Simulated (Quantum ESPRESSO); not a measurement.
# ZrO2 (Fm-3m): phonons against volume, part 2 of 8

Aim: how the vibrations of ZrO2 shift with volume, and the expansion that follows.

Quantum ESPRESSO 7.5; DFT LDA, scalar-relativistic, plane waves, GBRV ultrasoft pseudopotentials.

So far. Step 2 (A first coarse run): The start is under -6.3 GPa at this level and looks like an insulator or semiconductor on this mesh.

The database entry behind the starting cell differs from later determinations by our own check (about 0.5 % short), so it need not match the best structure at ambient conditions.

### Step 3. Finding the static equilibrium

The vibrations must be taken about the equilibrium of this functional, not about the starting cell, so the structure is relaxed.

The input, relax.in:

```
&CONTROL
  calculation   = 'vc-relax'
  prefix        = 'x'
  outdir        = './tmp'
  pseudo_dir    = './pseudo'
  tprnfor       = .true.
  tstress       = .true.
  forc_conv_thr = 2.0d-05
  etot_conv_thr = 1.0d-07
  nstep         = 40
/
&SYSTEM
  ibrav       = 0
  nat         = 3
  ntyp        = 2
  ecutwfc     = 45.0
  ecutrho     = 270.0
  occupations = 'fixed'
  nbnd        = 14
/
&ELECTRONS
  conv_thr         = 1.0d-11
  mixing_beta      = 0.7
  electron_maxstep = 100
/
&IONS
/
&CELL
  press_conv_thr = 0.1
/
ATOMIC_SPECIES
 Zr     91.2240  Zr.upf
 O      15.9990  O.upf
CELL_PARAMETERS angstrom
     0.000000000    2.535000000    2.535000000
     2.535000000    0.000000000    2.535000000
     2.535000000    2.535000000    0.000000000
ATOMIC_POSITIONS crystal
 Zr     0.000000000   0.000000000   0.000000000
 O      0.250000000   0.250000000   0.250000000
 O      0.750000000   0.750000000   0.750000000
K_POINTS automatic
 8 8 8 0 0 0
```

Run with:

```sh
$ OMP_NUM_THREADS=1 mpirun -n 8 pw.x -nk 8 -in relax.in > relax.out
```

Output:

```text
[banner, memory and clock lines left out]
Program PWSCF v.7.5

     Message from routine setup:
     using ibrav=0 with symmetry is DISCOURAGED, use correct ibrav instead

     G-vector sticks info

     bravais-lattice index     =            0
     lattice parameter (alat)  =       6.7747  a.u.
     unit-cell volume          =     219.8672 (a.u.)^3
     number of atoms/cell      =            3
     number of atomic types    =            2
     number of electrons       =        24.00
     number of Kohn-Sham states=           14
     kinetic-energy cutoff     =      45.0000  Ry
     charge density cutoff     =     270.0000  Ry
     scf convergence threshold =      1.0E-11
     mixing beta               =       0.7000
     number of iterations used =            8  plain     mixing
     energy convergence thresh.=      1.0E-07
     force convergence thresh. =      2.0E-05
     press convergence thresh. =      1.0E-01
     Exchange-correlation= SLA  PZ   NOGX NOGC
                           (   1   1   0   0   0   0   0)
     nstep                     =           40

     celldm(1)=   6.774727  celldm(2)=   0.000000  celldm(3)=   0.000000
     celldm(4)=   0.000000  celldm(5)=   0.000000  celldm(6)=   0.000000

     crystal axes: (cart. coord. in units of alat)
               a(1) = (   0.000000   0.707107   0.707107 )
               a(2) = (   0.707107   0.000000   0.707107 )
               a(3) = (   0.707107   0.707107   0.000000 )

     reciprocal axes: (cart. coord. in units 2 pi/alat)
               b(1) = ( -0.707107  0.707107  0.707107 )
               b(2) = (  0.707107 -0.707107  0.707107 )
               b(3) = (  0.707107  0.707107 -0.707107 )

     PseudoPot. # 1 for Zr read from file:
     ./pseudo/Zr.upf
     Pseudo is Ultrasoft + core correction, Zval = 12.0
     Using radial grid of  887 points,  6 beta functions with:
                l(1) =   0
                l(2) =   0
                l(3) =   1
                l(4) =   1
                l(5) =   2
                l(6) =   2
     Q(r) pseudized with  6 coefficients,  rinner =    1.200   1.200   1.200
                                                       1.200   1.200

     PseudoPot. # 2 for O  read from file:
     ./pseudo/O.upf
     Pseudo is Ultrasoft + core correction, Zval =  6.0
     Using radial grid of  737 points,  5 beta functions with:
                l(1) =   0
                l(2) =   0
                l(3) =   1
                l(4) =   1
                l(5) =   2
     Q(r) pseudized with  8 coefficients,  rinner =    0.900   0.900   0.900
                                                       0.900   0.900

     atomic species   valence    mass     pseudopotential
     Zr               12.00    91.22400     Zr( 1.00)
     O                 6.00    15.99900     O ( 1.00)

     48 Sym. Ops., with inversion, found

   Cartesian axes

     site n.     atom                  positions (alat units)
         1        Zr     tau(   1) = (   0.0000000   0.0000000   0.0000000  )
         2        O      tau(   2) = (   0.3535534   0.3535534   0.3535534  )
         3        O      tau(   3) = (   1.0606602   1.0606602   1.0606602  )

     number of k points=    29
                       cart. coord. in units 2pi/alat
        k(    1) = (   0.0000000   0.0000000   0.0000000), wk =   0.0039062
        k(    2) = (   0.0883883   0.0883883  -0.0883883), wk =   0.0312500
        k(    3) = (   0.1767767   0.1767767  -0.1767767), wk =   0.0312500
        k(    4) = (   0.2651650   0.2651650  -0.2651650), wk =   0.0312500
        k(    5) = (  -0.3535534  -0.3535534   0.3535534), wk =   0.0156250
        k(    6) = (   0.1767767   0.0000000   0.0000000), wk =   0.0234375
        k(    7) = (   0.2651650   0.0883883  -0.0883883), wk =   0.0937500
        k(    8) = (   0.3535534   0.1767767  -0.1767767), wk =   0.0937500
        k(    9) = (  -0.2651650  -0.4419417   0.4419417), wk =   0.0937500
        k(   10) = (  -0.1767767  -0.3535534   0.3535534), wk =   0.0937500
        k(   11) = (  -0.0883883  -0.2651650   0.2651650), wk =   0.0937500
        k(   12) = (   0.0000000  -0.1767767   0.1767767), wk =   0.0468750
        k(   13) = (   0.3535534   0.0000000   0.0000000), wk =   0.0234375
        k(   14) = (   0.4419417   0.0883883  -0.0883883), wk =   0.0937500
        k(   15) = (  -0.1767767  -0.5303301   0.5303301), wk =   0.0937500
        k(   16) = (  -0.0883883  -0.4419417   0.4419417), wk =   0.0937500
[...]
Dense  grid:    16457 G-vectors     FFT dimensions: (  36,  36,  36)

     Smooth grid:     8873 G-vectors     FFT dimensions: (  30,  30,  30)

     Check: negative core charge=   -0.000003

     Initial potential from superposition of free atoms

     starting charge      23.9982, renormalised to      24.0000

     negative rho (up, down):  6.076E-02 0.000E+00
     Starting wfcs are   21 randomized atomic wfcs

     per-process dynamical memory:    23.6 Mb

     Self-consistent Calculation

     iteration #  1     ecut=    45.00 Ry     beta= 0.70
     Davidson diagonalization with overlap
     ethr =  1.00E-02,  avg # of iterations =  2.0

     negative rho (up, down):  6.308E-02 0.000E+00

     total energy              =    -163.80583489 Ry
     estimated scf accuracy    <       1.09849570 Ry

     iteration #  2     ecut=    45.00 Ry     beta= 0.70
     Davidson diagonalization with overlap
     ethr =  4.58E-03,  avg # of iterations =  4.2

     negative rho (up, down):  6.324E-02 0.000E+00

     total energy              =    -163.78393503 Ry
     estimated scf accuracy    <       2.72919362 Ry

     iteration #  3     ecut=    45.00 Ry     beta= 0.70
     Davidson diagonalization with overlap
     ethr =  4.58E-03,  avg # of iterations =  2.8

     negative rho (up, down):  6.365E-02 0.000E+00

     total energy              =    -164.35632766 Ry
     estimated scf accuracy    <       0.01662561 Ry

     iteration #  4     ecut=    45.00 Ry     beta= 0.70
     Davidson diagonalization with overlap
     ethr =  6.93E-05,  avg # of iterations =  3.3

     negative rho (up, down):  6.451E-02 0.000E+00

     total energy              =    -164.35520413 Ry
     estimated scf accuracy    <       0.01209155 Ry

     iteration #  5     ecut=    45.00 Ry     beta= 0.70
     Davidson diagonalization with overlap
     ethr =  5.04E-05,  avg # of iterations =  2.3

     negative rho (up, down):  6.485E-02 0.000E+00

     total energy              =    -164.35809041 Ry
     estimated scf accuracy    <       0.00019834 Ry

     iteration #  6     ecut=    45.00 Ry     beta= 0.70
     Davidson diagonalization with overlap
[...]
Cartesian axes

     site n.     atom                  positions (alat units)
         1        Zr     tau(   1) = (  -0.0000000   0.0000000   0.0000000  )
         2        O      tau(   2) = (   0.3506403   0.3506403   0.3506403  )
         3        O      tau(   3) = (   1.0519210   1.0519210   1.0519210  )

     number of k points=    29
                       cart. coord. in units 2pi/alat
[...]
k(   22) = (   0.3564907   0.1782453  -0.0000000), wk =   0.0937500
        k(   23) = (  -0.2673680  -0.4456133   0.6238586), wk =   0.1875000
        k(   24) = (  -0.1782453  -0.3564907   0.5347360), wk =   0.0937500
        k(   25) = (  -0.1782453  -0.5347360   0.7129813), wk =   0.0937500
        k(   26) = (  -0.0891227  -0.4456133   0.6238586), wk =   0.1875000
        k(   27) = (  -0.0000000  -0.3564907   0.5347360), wk =   0.0937500
        k(   28) = (  -0.7129813   0.1782453   0.0000000), wk =   0.0468750
        k(   29) = (  -0.7129813   0.3564907   0.0000000), wk =   0.0234375

     Dense  grid:    16145 G-vectors     FFT dimensions: (  36,  36,  36)

     Smooth grid:     8801 G-vectors     FFT dimensions: (  30,  30,  30)

     Check: negative core charge=   -0.000003

     Initial potential from superposition of free atoms

     starting charge      23.9982, renormalised to      24.0000

[...]
Starting wfcs are   21 randomized atomic wfcs

     per-process dynamical memory:    29.9 Mb

     Self-consistent Calculation

[...]
total energy              =    -164.35921785 Ry
[...]
iteration # 16     ecut=    45.00 Ry     beta= 0.70
     Davidson diagonalization with overlap
     ethr =  4.17E-13,  avg # of iterations =  1.0

[...]
total energy              =    -164.35921785 Ry
     estimated scf accuracy    <          1.3E-10 Ry

     iteration # 17     ecut=    45.00 Ry     beta= 0.70
     Davidson diagonalization with overlap
     ethr =  4.17E-13,  avg # of iterations =  2.5

[...]
total energy              =    -164.35921785 Ry
     estimated scf accuracy    <          6.5E-12 Ry

     iteration # 18     ecut=    45.00 Ry     beta= 0.70
     Davidson diagonalization with overlap
     ethr =  1.00E-13,  avg # of iterations =  2.4

     negative rho (up, down):  6.454E-02 0.000E+00

     total energy              =    -164.35921785 Ry
     estimated scf accuracy    <          2.0E-13 Ry

     iteration # 19     ecut=    45.00 Ry     beta= 0.70
     Davidson diagonalization with overlap
     ethr =  1.00E-13,  avg # of iterations =  1.0

     negative rho (up, down):  6.454E-02 0.000E+00

     total energy              =    -164.35921785 Ry
     estimated scf accuracy    <          1.5E-13 Ry

     iteration # 20     ecut=    45.00 Ry     beta= 0.70
     Davidson diagonalization with overlap
     ethr =  1.00E-13,  avg # of iterations =  1.0

     negative rho (up, down):  6.454E-02 0.000E+00

     total energy              =    -164.35921785 Ry
     estimated scf accuracy    <          9.5E-13 Ry

     iteration # 21     ecut=    45.00 Ry     beta= 0.70
     Davidson diagonalization with overlap
     ethr =  1.00E-13,  avg # of iterations =  1.0

     negative rho (up, down):  6.454E-02 0.000E+00

     total energy              =    -164.35921785 Ry
     estimated scf accuracy    <          7.0E-13 Ry

     iteration # 22     ecut=    45.00 Ry     beta= 0.70
     Davidson diagonalization with overlap
     ethr =  1.00E-13,  avg # of iterations =  1.0

     negative rho (up, down):  6.454E-02 0.000E+00

     total energy              =    -164.35921785 Ry
     estimated scf accuracy    <          1.7E-12 Ry

     iteration # 23     ecut=    45.00 Ry     beta= 0.70
     Davidson diagonalization with overlap
     ethr =  1.00E-13,  avg # of iterations =  1.0

     negative rho (up, down):  6.454E-02 0.000E+00

     End of self-consistent calculation

          k = 0.0000 0.0000 0.0000 (  1067 PWs)   bands (ev):

[...]
k = 0.1782 0.1782-0.1782 (  1089 PWs)   bands (ev):

[...]
k = 0.2674 0.2674-0.2674 (  1095 PWs)   bands (ev):

[...]
k = 0.1782 0.0000-0.0000 (  1082 PWs)   bands (ev):

[...]
k = 0.2674 0.0891-0.0891 (  1089 PWs)   bands (ev):

[...]
k = 0.3565 0.1782-0.1782 (  1094 PWs)   bands (ev):

[...]
k = 0.0000-0.1782 0.1782 (  1087 PWs)   bands (ev):

[...]
k = 0.3565 0.0000-0.0000 (  1094 PWs)   bands (ev):

[...]
k = 0.4456 0.0891-0.0891 (  1081 PWs)   bands (ev):

[...]
k = 0.0000-0.3565 0.3565 (  1097 PWs)   bands (ev):

[...]
k = 0.5347-0.0000 0.0000 (  1090 PWs)   bands (ev):

[...]
k =-0.0891-0.6239 0.6239 (  1098 PWs)   bands (ev):

[...]
k =-0.0000-0.5347 0.5347 (  1101 PWs)   bands (ev):

[...]
k =-0.7130-0.0000 0.0000 (  1106 PWs)   bands (ev):

[...]
k = 0.3565 0.1782-0.0000 (  1090 PWs)   bands (ev):

   -35.1678 -13.6329 -13.2780 -13.1831  -4.3323  -3.5485   7.6376   8.0411
[...]
k =-0.2674-0.4456 0.6239 (  1090 PWs)   bands (ev):

   -35.1510 -13.7624 -13.3883 -13.2175  -4.0719  -3.5320   7.6697   8.3953
[...]
k =-0.1782-0.3565 0.5347 (  1108 PWs)   bands (ev):

   -35.1440 -13.8110 -13.4341 -13.2344  -4.1003  -3.3723   7.6769   8.3175
[...]
k =-0.1782-0.5347 0.7130 (  1084 PWs)   bands (ev):

   -35.1441 -13.8220 -13.3789 -13.2743  -3.8684  -3.6208   7.1639   8.3925
     8.8763  10.9142  11.4113  11.4906  16.6984  17.0502

          k =-0.0891-0.4456 0.6239 (  1094 PWs)   bands (ev):

   -35.1371 -13.7770 -13.5314 -13.2873  -3.8442  -3.4930   7.1976   8.2155
     9.4297  10.3400  11.2482  11.9804  16.7762  17.1934

          k =-0.0000-0.3565 0.5347 (  1100 PWs)   bands (ev):

   -35.1399 -13.6934 -13.6005 -13.2598  -3.7710  -3.6185   7.5327   8.1004
     9.4746   9.9271  11.4202  11.7231  16.6405  17.2519

          k =-0.7130 0.1782 0.0000 (  1094 PWs)   bands (ev):

   -35.1342 -13.8913 -13.4202 -13.3161  -3.9909  -3.3028   6.6027   8.7022
     9.4744  10.6499  10.9895  12.3946  16.5867  17.3388

          k =-0.7130 0.3565 0.0000 (  1084 PWs)   bands (ev):

   -35.1342 -13.6642 -13.6642 -13.3188  -3.6359  -3.6359   7.5116   7.6160
    10.0337  10.0337  11.0650  12.2828  17.0044  17.1810

     highest occupied, lowest unoccupied level (ev):    12.4974   15.8462

!    total energy              =    -164.35921785 Ry
     estimated scf accuracy    <          8.6E-14 Ry

     The total energy is the sum of the following terms:
     one-electron contribution =     -21.61904265 Ry
     hartree contribution      =      26.39324855 Ry
     xc contribution           =     -32.34616313 Ry
     ewald contribution        =    -136.78726062 Ry

     convergence has been achieved in  23 iterations

     negative rho (up, down):  6.454E-02 0.000E+00

     Forces acting on atoms (cartesian axes, Ry/au):

     atom    1 type  1   force =     0.00000000    0.00000000    0.00000000
     atom    2 type  2   force =    -0.00000000    0.00000000   -0.00000000
     atom    3 type  2   force =    -0.00000000    0.00000000   -0.00000000

     Total force =     0.000000     Total SCF correction =     0.000000

     Computing stress (Cartesian axis) and pressure

     negative rho (up, down):  6.454E-02 0.000E+00
          total   stress  (Ry/bohr**3)                   (kbar)     P=        0.34
   0.00000232   0.00000000   0.00000000            0.34        0.00        0.00
   0.00000000   0.00000232   0.00000000            0.00        0.34        0.00
   0.00000000  -0.00000000   0.00000232            0.00       -0.00        0.34

     XML data file, charge density, pseudopotentials, collected wavefunctions
```

Wall time 11 s (8 MPI ranks of Intel Xeon at 2.70GHz, shared host).

Relaxation path:

| step | energy less that of the first step (eV) | largest force (eV/Å) | volume (Å³) |
| --- | --- | --- | --- |
| 1 | 0.0000 | 0.0000 | 32.58 |
| 2 | -0.0144 | 0.0000 | 31.54 |
| 3 | -0.0160 | 0.0000 | 31.79 |
| 4 | -0.0160 | 0.0000 | 31.78 |
| 5 | -0.0160 | 0.0000 | 31.78 |
| 6 | -0.0152 | 0.0000 | 31.78 |

| conventional cell, symmetrised | before | after | change |
| --- | --- | --- | --- |
| a (Å) | 5.070 | 5.028 | -0.8 % |
| b (Å) | 5.070 | 5.028 | -0.8 % |
| c (Å) | 5.070 | 5.028 | -0.8 % |
| volume (Å³/atom) | 10.86 | 10.59 | -2.5 % |

Final coordinates:

```xyz
3
Lattice="0.0000 2.5141 2.5141 2.5141 0.0000 2.5141 2.5141 2.5141 0.0000" Properties=species:S:1:pos:R:3 pbc="T T T"
Zr    0.0000    0.0000    0.0000
O     1.2571    1.2571    1.2571
O     3.7712    3.7712    3.7712
```

This step gave:

| Item | Value |
| --- | --- |
| volume per atom | 10.59 Å³ |
| pressure | 0.034 GPa |
| gap on the k-mesh | 3.349 eV |

After the last step pw.x solved the final cell once more on a basis chosen for it, which moves the energy without moving the atoms.

(Part 2 of 8 ends here.)

[Logs are printed without paths, hosts, clocks, repeated set-up lines and the standing remarks that a program may print on its own settings, such as how far it seeks lower states.]

[Hosts, paths, dates, database ids (printed as entryN), source tags and the programs' standing remarks are cut or masked in the printed files.]

[A step with changed settings may run another functional than the one named; its input shows which.]

[Of the runs on displaced cells, only some may be shown.]
